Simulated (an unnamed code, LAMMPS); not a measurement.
# Site preference of N in place of O in glassy 72SiO2-6Al2O3-22SrO (mol %) (93 atoms): runs compared

Aim: make N in place of O at several sites of glassy 72SiO2-6Al2O3-22SrO (mol %) (93 atoms), relax each, and compare their energies.

Computed with the unnamed code: Kohn-Sham DFT, PBE, PAW (set soft_1), plane waves.

## (1) The cell as built

The cell holds 93 atoms: 23 Si, 4 Al, 7 Sr and 59 O. Its edges and angles: a = 11.074 Å, b = 11.074 Å, c = 11.074 Å, α = 90.0°, β = 90.0°, γ = 90.0°. 93 atoms (23 Si, 4 Al, 7 Sr, 59 O) placed at random at 2.81 g/cm³, melted at 4000 K for 10 ps at fixed volume with the Morse and Coulomb pair potential with partial charges (Pedone, Malavasi, Menziani, Cormack and Segre, J. Phys. Chem. B 110, 11780 (2006)). Quenched from 4000 K to 300 K at 10 K/ps and fixed volume, held 10 ps at zero pressure, then minimised at fixed cell.

Limits known from the start: The quench rate of 10 K/ps is orders of magnitude faster than experiment, which tends to freeze in extra defects. The starting topology of bonds comes from the classical model, and needn't be the one that DFT or experiment would give. The Brillouin zone is sampled at Γ only, in a cell whose shortest periodic width is 11 Å.

## (2) The reference run

The reference is a single point at the end of the relaxation.

Every defect cell starts from the geometry of this run and is relaxed in the fixed cell.

Its input, with most atom lines left out:

```yaml
crystal:
  lattice:
    - [11.07404, 0.0, 0.0]
    - [0.0, 11.07404, 0.0]
    - [0.0, 0.0, 11.07404]
  atoms:
    - { symbol: Si, position: [0.13234, 0.55669, 0.60323] }
    - { symbol: Si, position: [0.73376, 0.1174, 0.06978] }
    - { symbol: Si, position: [0.38218, 0.56931, 0.21506] }
    - { symbol: Si, position: [0.46792, 0.43037, 0.59044] }
    - { symbol: Si, position: [0.07894, 0.21234, 0.29385] }
    - { symbol: Si, position: [0.86314, 0.60574, 0.50629] }
    - { symbol: Si, position: [0.77694, 0.39364, 0.99284] }
    [... atom lines 8 to 93 left out ...]
kpoints:
  mp_grid: { grid: [1, 1, 1] }
hamiltonian:
  xc: pbe
  pseudopotentials: { kind: paw, paw: { folder: soft_1 } }
scf:
  occupations: { method: fermi_dirac, width: 0.05 }
output:
  forces: true
  stress: true
  populations: intrinsic
  dos:
    method: { smearing: { sigma: 0.15 } }
    de: 0.1
    projected: { site_lists: { Al: [Al], O: [O], Si: [Si], Sr: [Sr] } }
  eigenvalues: true
  write_density: true
  write_potential: true
  volumetric_format: npy
```

```
free energy per atom   : -808.3466 eV/atom
r.m.s. force component : 0.00695 eV/Å
pressure               : -1.016 GPa
```

Filled and empty levels are parted by 3.62 eV (at Γ alone); a semilocal functional tends to put such gaps too low. In a disordered cell it changes from sample to sample, and tail or defect levels can set it.

## (3) The runs

Each row is one run, on 4 threads of Arm Neoverse V1, shared host. The free energy is the program's total, comparable only between runs with the same functional, potentials and atoms.

| run | atoms | outcome | ionic steps, all passes | free energy (eV) | time | host memory (GiB) |
| --- | --- | --- | --- | --- | --- | --- |
| Single point at the start | 93 | converged | - | -75171.575 | 19 s | 1.6 |
| Relaxation | 93 | converged | 9 | -75176.234 | 1.9 min | 1.6 |
| Single point at the relaxed geometry | 93 | converged | - | -75176.234 | 29 s | 1.6 |
| N on a site of O, site O69 | 93 | converged | 18 | -74990.368 | 11 min | 2.7 |
| N on a site of O, site O39 | 93 | converged | 8 | -74990.382 | 6 min | 2.7 |
| N on a site of O, site O84 | 93 | converged | 7 | -74990.186 | 5 min | 2.7 |
| N on a site of O, site O47 | 93 | converged | 10 | -74989.931 | 6.4 min | 2.7 |
| N on a site of O, site O91 | 93 | converged | 8 | -74990.309 | 5.2 min | 2.7 |
| N on a site of O, site O63 | 93 | converged | 9 | -74990.152 | 7.6 min | 2.7 |

Local excerpt of 10 atoms (numbers count through the whole input) about site O39, the cheapest one, after relaxation; x, y, z are measured from there.

```
atom      x      y      z  distance (Å)  bonds  moment (μB)
 N39  -0.11  -0.05  -0.12          0.17      4         0.35
Si23   0.50  -1.42   0.76          1.68      4         0.00
 Si9   0.88   0.88  -1.20          1.73      4         0.00
Sr33  -2.19   0.77   1.05          2.55      6         0.00
 O74  -0.78  -1.57   1.88          2.57      3         0.01
 O55   0.55  -2.49  -0.46          2.59      3         0.20
 O80   0.54   2.45  -0.82          2.64      2         0.02
 O43   2.43   0.52  -1.06          2.70      2         0.00
 O45   0.26   0.46  -2.69          2.74      2         0.02
 O62   1.85  -1.27   1.61          2.76      2         0.01
```

The column of bonds counts only the pairs O-Si within 2.16 Å, O-Sr within 3.33 Å, O-Al within 2.27 Å, Si-N within 2.12 Å, Sr-N within 3.11 Å; other neighbours, such as metal atoms beside each other in a compound, aren't counted, and periodic images can show an atom twice.

## (4) The sites compared

All these cells hold the same atoms, so their energies can be compared with no chemical potential.

```csv
site,neighbours,mean distance (Å),atoms within 6 Å,energy over the best site (eV),before relaxation (eV),gain on relaxing (eV),moment (μB)
O39,Sr2Si2,2.22,57,0.00,0.00,0.20,1.0
O69,Si2,1.63,63,0.01,0.16,0.35,1.0
O91,SrAlSi,2.04,62,0.07,0.07,0.20,1.0
O84,SrSi2,2.02,58,0.20,0.19,0.19,1.0
O63,Si2,1.62,61,0.23,0.21,0.18,1.0
O47,AlSi,1.67,67,0.45,0.57,0.32,1.0
```

Neighbours are those of the relaxed host within 2.16 Å (O-Si), 3.33 Å (O-Sr), 2.27 Å (O-Al); other pairs aren't counted.

## (5) Outcome

The cheapest site is O39 (4 neighbours, Sr2Si2); the dearest, O47 (2 neighbours, AlSi), costs 0.45 eV more. O69 lies within 0.02 eV of the cheapest, a tie at this tolerance. By coordination the energies over the best site are 0.01 to 0.45 eV with 2 neighbours, 0.07 to 0.20 eV with 3 neighbours and 0.00 eV with 4 neighbours. Relaxation gains 0.18 to 0.35 eV and leaves the best site the same.

**Limits.** Defects are neutral and interact with their images. The reference ran with fermi-dirac smearing of 0.05 eV, but 6 of the 6 defect cells with fermi-dirac smearing of 0.025 eV, spin polarised. In a disordered cell the relaxation can also rearrange atoms far from the site. In the spin-polarised runs the search for a state of lower energy was switched off. Only 6 of the 59 O sites were tried; unless symmetry makes the others alike to these, a cheaper one may exist. A local or semilocal functional tends to spread out the unpaired spin of such defects.

The DFT runs together took 44 min of wall time.

[Logs are printed without paths, hosts, clocks, repeated set-up lines and the standing remarks that a program may print on its own settings, such as how far it seeks lower states.]

[Hosts, paths, dates, database ids (printed as entryN), source tags and the programs' standing remarks are cut or masked in the printed files.]
